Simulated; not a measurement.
# CaH2O2 (Portlandite): the dielectric response by several routes

How strongly does CaH2O2 (Portlandite) screen? Routes: perturbation theory, a sum over states and the RPA step of G0W0.

Program: an electronic-structure code. Level of theory: linear response on PBEsol, plane waves, PAW. Results are calculated unless marked as measured.

Report form: the programs' logs are mostly left out.

**1. The structure**

The structure is trigonal, space group P-3m1 (No. 164). Conventional cell: a = 3.589 Å, b = 3.589 Å, c = 4.911 Å, α = 90.00°, β = 90.00°, γ = 120.00°. Nearest to Ca lie 6 O at 2.36 Å. Nearest to H lie 1 O at 0.97 Å. O has 1 H at 0.97 Å and 3 Ca at 2.36 Å nearest. Farther neighbours and most contacts between anions are not listed.

Geometry: measured cell, ions relaxed with PBEsol. The runs that relaxed it are not among those shown. The default PAW set here is soft_2. Its files were made with PBE.

**2. Response to a homogeneous field**

ε∞ sets how strongly the crystal screens. Perturbation theory gives it with local fields and without a sum over empty bands.

This step: dielectric response by perturbation theory, PBEsol, plane waves, PAW.

input.yaml

```yaml
crystal:
  lattice:
    - [3.589, 0.0, 0.0]
    - [-1.7945, 3.1081651742, 0.0]
    - [0.0, 0.0, 4.911]
  atoms:
    - { symbol: Ca, position: [0.0, 0.0, 0.0] }
    - { symbol: H, position: [0.3333333333, 0.6666666667, 0.5697504016] }
    - { symbol: H, position: [0.6666666667, 0.3333333333, 0.4302495984] }
    - { symbol: O, position: [0.3333333333, 0.6666666667, 0.7682643583] }
    - { symbol: O, position: [0.6666666667, 0.3333333333, 0.2317356417] }
kpoints:
  mp_grid: { grid: [6, 6, 4] }
hamiltonian:
  xc: pbesol
scf:
  occupations: { method: fixed }
dielectric: {}
```

Run with:

```sh
dft run input.yaml --threads 3 --pin off --max-ram 92160MiB --backend cuda --events-out ev --progress --plain --runs-dir out --devices 1 --max-vram 13GiB
```

Wall time 19 s (1 × NVIDIA H100 80GB HBM3 (shared by 6 runs) with 3 threads of AMD EPYC 7R13 (Zen 3), shared host); peak memory 1.2 GiB; 26 s of CPU time.

This step gave:

| Quantity | Value |
| --- | --- |
| stated error of ε∞ | 0.0061 |

One over ε∞ averages 0.37, above the quarter of exact exchange in PBE0, which should therefore fall short.

High-frequency dielectric tensor:

```
2.80 0.00 0.00
0.00 2.80 0.00
0.00 0.00 2.58
```

Born effective charge (e), principal values of the symmetric part by kind of site:

| atom | atoms with these values | low | middle | high | mean |
| --- | --- | --- | --- | --- | --- |
| Ca1 | 1 | 2.02 | 2.41 | 2.41 | 2.28 |
| H2 | 2 | 0.30 | 0.40 | 0.40 | 0.36 |
| O4 | 2 | -1.60 | -1.60 | -1.31 | -1.50 |

In full for Ca1:

```
2.41 0.00 0.00
0.00 2.41 0.00
0.00 0.00 2.02
```

**3. Independent-particle spectrum**

The independent-particle spectrum shows where the oscillator strength lies, before excitons and local fields.

This step: independent-particle optics on PBEsol, plane waves, PAW.

Changes to input.yaml since step 2:

```diff
@@ -12,3 +12,3 @@
 kpoints:
-  mp_grid: { grid: [6, 6, 4] }
+  mp_grid: { grid: [12, 12, 6] }
 hamiltonian:
@@ -17,2 +17,4 @@
   occupations: { method: fixed }
-dielectric: {}
+  n_extra_bands: 37
+output:
+  optics: { e_range: [0, 25], de: 0.1, sigma: 0.2 }
```

Wall time 53 s (1 × NVIDIA H100 80GB HBM3 (shared by 6 runs) with 3 threads); peak memory 1.6 GiB; 2.5 min of CPU time.

Numbers from this step:

- ε∞ without local fields (xx, yy, zz): 2.889, 2.889, 2.785
- electrons in the f-sum (xx, yy, zz): 16.16, 16.16, 17.16
- bands in the explicit sum (the static value is completed to all bands): 49

The sum gives ε∞ = 2.89 and 2.78 without local fields.

The ε₂ has structure finer than the step of the table below, so its rows give means over 1 eV, whole bins alone (the curve runs from 0 to 25 eV). Peaks (eV: height): xx=yy 7.5: 3.50, 10.8: 4.07; zz 8.3: 2.79, 11.5: 5.10, 15.6: 2.40, 23.5: 1.31.

Independent particles, no local fields, Gaussian width 0.2 eV. The ε₂ by photon energy; means over each step:

| photon energy (eV) | xx=yy | zz |
| --- | --- | --- |
| 3 | 0 | 0 |
| 4 | 0.243 | 0.00186 |
| 5 | 0.889 | 0.0662 |
| 6 | 1.26 | 0.377 |
| 7 | 2.67 | 1.07 |
| 8 | 2.86 | 2.22 |
| 9 | 1.45 | 1.72 |
| 10 | 2.39 | 3.14 |
| 11 | 3.16 | 4.60 |
| 12 | 1.33 | 3.28 |
| 13 | 1.19 | 1.13 |
| 14 | 0.947 | 1.16 |
| 15 | 0.932 | 1.61 |
| 16 | 0.771 | 1.75 |
| 17 | 0.836 | 1.35 |
| 18 | 0.777 | 0.746 |
| 19 | 0.801 | 0.567 |
| 20 | 0.691 | 0.468 |
| 21 | 0.596 | 0.629 |
| 22 | 0.686 | 0.670 |
| 23 | 0.747 | 1.07 |
| 24 | 0.888 | 1.23 |

The loss function has structure finer than the step of the table below, so its rows give means over 1 eV, whole bins alone (the curve runs from 0 to 25 eV). Peaks (eV: height): xx=yy 8.4: 0.384, 12.2: 0.816, 13.7: 0.738, 15.8: 0.666, 17.2: 0.512; zz 12.9: 0.937, 17.9: 1.17, 24.4: 0.436.

Independent particles, no local fields, Gaussian width 0.2 eV. Table of loss function by photon energy; means over each step:

| photon energy (eV) | xx=yy | zz |
| --- | --- | --- |
| 3 | 0 | 0 |
| 4 | 0.0163 | 1.8e-4 |
| 5 | 0.0621 | 0.00552 |
| 6 | 0.0740 | 0.0253 |
| 7 | 0.127 | 0.0576 |
| 8 | 0.277 | 0.114 |
| 9 | 0.260 | 0.138 |
| 10 | 0.185 | 0.106 |
| 11 | 0.327 | 0.182 |
| 12 | 0.711 | 0.308 |
| 13 | 0.566 | 0.782 |
| 14 | 0.634 | 0.522 |
| 15 | 0.542 | 0.353 |
| 16 | 0.552 | 0.572 |
| 17 | 0.470 | 0.688 |
| 18 | 0.450 | 1.06 |
| 19 | 0.484 | 0.776 |
| 20 | 0.467 | 0.425 |
| 21 | 0.361 | 0.355 |
| 22 | 0.327 | 0.308 |
| 23 | 0.308 | 0.311 |
| 24 | 0.290 | 0.412 |

Independent particles, no local fields, Gaussian width 0.2 eV. ε₁ against photon energy:

| photon energy (eV) | xx=yy | zz |
| --- | --- | --- |
| 0.0 | 2.86 | 2.76 |
| 0.5 | 2.86 | 2.76 |
| 1.0 | 2.88 | 2.78 |
| 1.5 | 2.92 | 2.80 |
| 2.0 | 2.97 | 2.82 |
| 2.5 | 3.05 | 2.86 |
| 3.0 | 3.16 | 2.92 |
| 3.5 | 3.34 | 2.98 |
| 4.0 | 3.78 | 3.08 |
| 4.5 | 3.78 | 3.21 |
| 5.0 | 3.66 | 3.38 |
| 5.5 | 3.65 | 3.60 |
| 6.0 | 3.85 | 3.80 |
| 6.5 | 4.20 | 4.02 |
| 7.0 | 3.77 | 4.17 |
| 7.5 | 2.82 | 4.21 |
| 8.0 | 1.52 | 4.11 |
| 8.5 | 1.23 | 2.76 |
| 9.0 | 1.88 | 3.01 |
| 9.5 | 2.41 | 3.82 |
| 10.0 | 2.68 | 4.65 |
| 10.5 | 2.36 | 3.08 |
| 11.0 | -0.103 | 2.09 |
| 11.5 | -0.0202 | 0.679 |
| 12.0 | 0.181 | -1.20 |
| 12.5 | 0.640 | -0.670 |
| 13.0 | 1.02 | 0.310 |
| 13.5 | 0.560 | 0.716 |
| 14.0 | 0.798 | 0.870 |
| 14.5 | 0.883 | 1.16 |
| 15.0 | 0.884 | 1.52 |
| 15.5 | 0.884 | 1.03 |
| 16.0 | 0.824 | 0.156 |
| 16.5 | 1.11 | 0.459 |
| 17.0 | 1.03 | 0.464 |
| 17.5 | 0.980 | 0.105 |
| 18.0 | 1.08 | 0.327 |
| 18.5 | 1.07 | 0.571 |
| 19.0 | 0.985 | 0.581 |
| 19.5 | 0.983 | 0.770 |
| 20.0 | 1.04 | 0.997 |
| 20.5 | 1.01 | 1.09 |
| 21.0 | 1.16 | 1.23 |
| 21.5 | 1.22 | 1.15 |
| 22.0 | 1.31 | 1.33 |
| 22.5 | 1.25 | 1.43 |
| 23.0 | 1.39 | 1.60 |
| 23.5 | 1.39 | 1.27 |
| 24.0 | 1.50 | 1.29 |
| 24.5 | 1.70 | 1.17 |
| 25.0 | 1.65 | 1.47 |

**4. RPA screening from the G0W0 run**

Now the one-shot GW correction: screening in the RPA, then the self-energy of the levels asked for.

This step: G0W0 on PBEsol, plane waves, PAW.

input.yaml, the sections that differ from step 3:

```yaml
kpoints:
  mp_grid: { grid: [6, 6, 4] }
scf:
  occupations: { method: fixed }
gw:
  n_empty_bands: 351
  ecut_chi: 200.0
  qp_bands: [v2, c2]
  qp_kpoints: band_edges
  screening: { model: contour_deformation }
# crystal, hamiltonian: as in step 3
# output: removed
```

Wall time 59 s (1 × NVIDIA H100 80GB HBM3 (shared by 6 runs) with 3 threads); peak memory 1.7 GiB; 94 s of CPU time.

Numbers from this step:

```yaml
bands_summed: 363
rpa_eps_infinity_on_this_mesh_eigenvalues: 2.458, 2.661, 2.661
plane_waves_in_the_screening_matrix: 329
g0w0_gap_on_the_mesh: 6.698 eV
k_of_the_valence_top: 0, 0, 0
k_of_the_conduction_bottom: 0, 0, 0
starting_gap_on_the_mesh: 4.027 eV
least_direct_g0w0_gap_on_the_computed_points: 6.698 eV
```

The gap on the mesh goes from 4.03 eV to 6.70 eV, a correction of +2.67 eV. Between the two edge states, bare exchange in place of the xc potential would open the gap by 10.32 eV, and correlation takes back 7.65 eV.

Mean over the mesh in bins of 0.25 1/Å. Static inverse dielectric function, diagonal against length of q+G:

| length of q+G (Å⁻¹) | static inverse dielectric function, diagonal |
| --- | --- |
| 0.33 | 0.400 |
| 0.50 | 0.424 |
| 0.74 | 0.462 |
| 1.01 | 0.511 |
| 1.28 | 0.564 |
| 1.51 | 0.611 |
| 1.76 | 0.659 |
| 2.01 | 0.705 |
| 2.25 | 0.745 |
| 2.50 | 0.782 |
| 2.76 | 0.815 |
| 3.01 | 0.840 |
| 3.26 | 0.862 |
| 3.50 | 0.879 |
| 3.75 | 0.894 |
| 4.00 | 0.907 |
| 4.25 | 0.918 |
| 4.49 | 0.928 |
| 4.75 | 0.937 |
| 5.01 | 0.945 |
| 5.25 | 0.952 |
| 5.50 | 0.958 |
| 5.75 | 0.964 |
| 6.00 | 0.969 |
| 6.25 | 0.973 |
| 6.50 | 0.978 |
| 6.75 | 0.981 |
| 7.00 | 0.984 |
| 7.19 | 0.986 |

**5. The values together**

Times are wall times on 1 × NVIDIA H100 80GB HBM3 (shared by 6 runs) with 3 threads of AMD EPYC 7R13 (Zen 3), shared host, good to a factor of about two.

| method | mesh | ε∞, low | middle | high | mean | time |
| --- | --- | --- | --- | --- | --- | --- |
| perturbation theory (local fields and xc kernel) | 6×6×4 (response on 144 points) | 2.58 | 2.80 | 2.80 | 2.73 | 19 s |
| sum over states (no local fields) | 12×12×6 | 2.78 | 2.89 | 2.89 | 2.85 | 53 s |
| RPA with local fields, on the GW mesh | 6×6×4 | 2.46 | 2.66 | 2.66 | 2.59 | 59 s |

**6. Results**

```
perturbation theory (local fields and xc kernel) : 2.58, 2.80, 2.80
sum over states (no local fields)                : 2.78, 2.89, 2.89
RPA with local fields, on the GW mesh            : 2.46, 2.66, 2.66
```

**Reading.** Mean Born effective charge: Ca1 2.28, H2 0.36, O4 -1.50 e. Distinct peaks of the ε₂ (xx=yy) stand at 7.5 and 10.8 eV; the one at 10.8 eV is strongest. The most distinct maxima of the loss function (xx=yy) lie at 8.4, 12.2, 13.7, 15.8 and 17.2 eV, the highest at 12.2 eV. The sum without local fields gives 2.85 in the mean against 2.73 by perturbation theory; local fields lower ε∞ and the xc kernel gives part of it back, though the sum also carries the error of its own mesh. The RPA values on the 6×6×4 mesh average 0.95 times those of perturbation theory (means 2.59 and 2.73). Without the xc kernel RPA should lie a little lower, as the mean does. PBEsol usually puts the gap too low, which tends to raise ε∞. Ions are clamped, so the lattice part of the static constant is not in these numbers.

[Paths, hosts, dates, memory and timing lines, banners, echoed tables and standing remarks are left out of the program output.]

[Logs are printed without paths, hosts, clocks, repeated set-up lines and the standing remarks that a program may print on its own settings, such as how far it seeks lower states.]

[Runs of the session that timed out or met a known fault of the program may be left out.]

[Cells called generated may have been cut or substituted from an entry of the Crystallography Open Database or the Materials Project.]

[Hosts, paths, dates, database ids (printed as entryN), source tags and the programs' standing remarks are cut or masked in the printed files.]
